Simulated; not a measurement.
# Locating the muon in K2MgF4

Positive muons stop in K2MgF4. The zero-field polarisation below is simulated for a site relaxed by PBE, from the dipoles of the nearest spin-1/2 nuclei alone.

Zero field, powder, muon with the nuclei of the cluster table alone, static positions. The muon polarisation, P(t) by time:

```
time (μs)  muon polarisation, P(t)
      0.0                        1
      0.5                    0.525
      1.0                    0.130
      1.5                    0.510
      2.0                    0.606
      2.5                    0.282
      3.0                    0.368
      3.5                    0.445
      4.0                    0.163
      4.5                    0.336
      5.0                    0.717
      5.5                    0.355
      6.0                   0.0423
      6.5                    0.566
      7.0                    0.767
      7.5                    0.237
      8.0                    0.190
      8.5                    0.567
      9.0                    0.449
      9.5                    0.315
     10.0                    0.530
     10.5                    0.376
     11.0                    0.184
     11.5                    0.688
     12.0                    0.921
     12.5                    0.317
     13.0                    0.170
     13.5                    0.687
     14.0                    0.612
     14.5                    0.188
     15.0                    0.321
```

**Question.** Which nuclei are coupled to the muon, and how far away are they?

The cluster is ¹⁹F at 1.08 Å and ¹⁹F at 1.21 Å. The muon's nearest atoms: F 1.08 Å, F 1.21 Å, K 2.39 Å, K 2.55 Å. Other geometries may fit nearly as well.

Measured cost of this study's runs, whether or not they are used above (relaxation of atoms and fields at the nuclei, K4Mg2HF8, 15 atoms, k-mesh 3×2×2, cutoff 420 eV), all on 2 threads of Arm Neoverse V1, shared host:

| level | charge | runs | wall time |
| --- | --- | --- | --- |
| PBE | +1 | 2 | 49 s to 3.2 min each |
| PBE, spin-polarised | 0 | 2 | 62 s to 4.3 min each |

[Logs are printed without paths, hosts, clocks, repeated set-up lines and the standing remarks that a program may print on its own settings, such as how far it seeks lower states.]

[Hosts, paths, dates, database ids (printed as entryN), source tags and the programs' standing remarks are cut or masked in the printed files.]
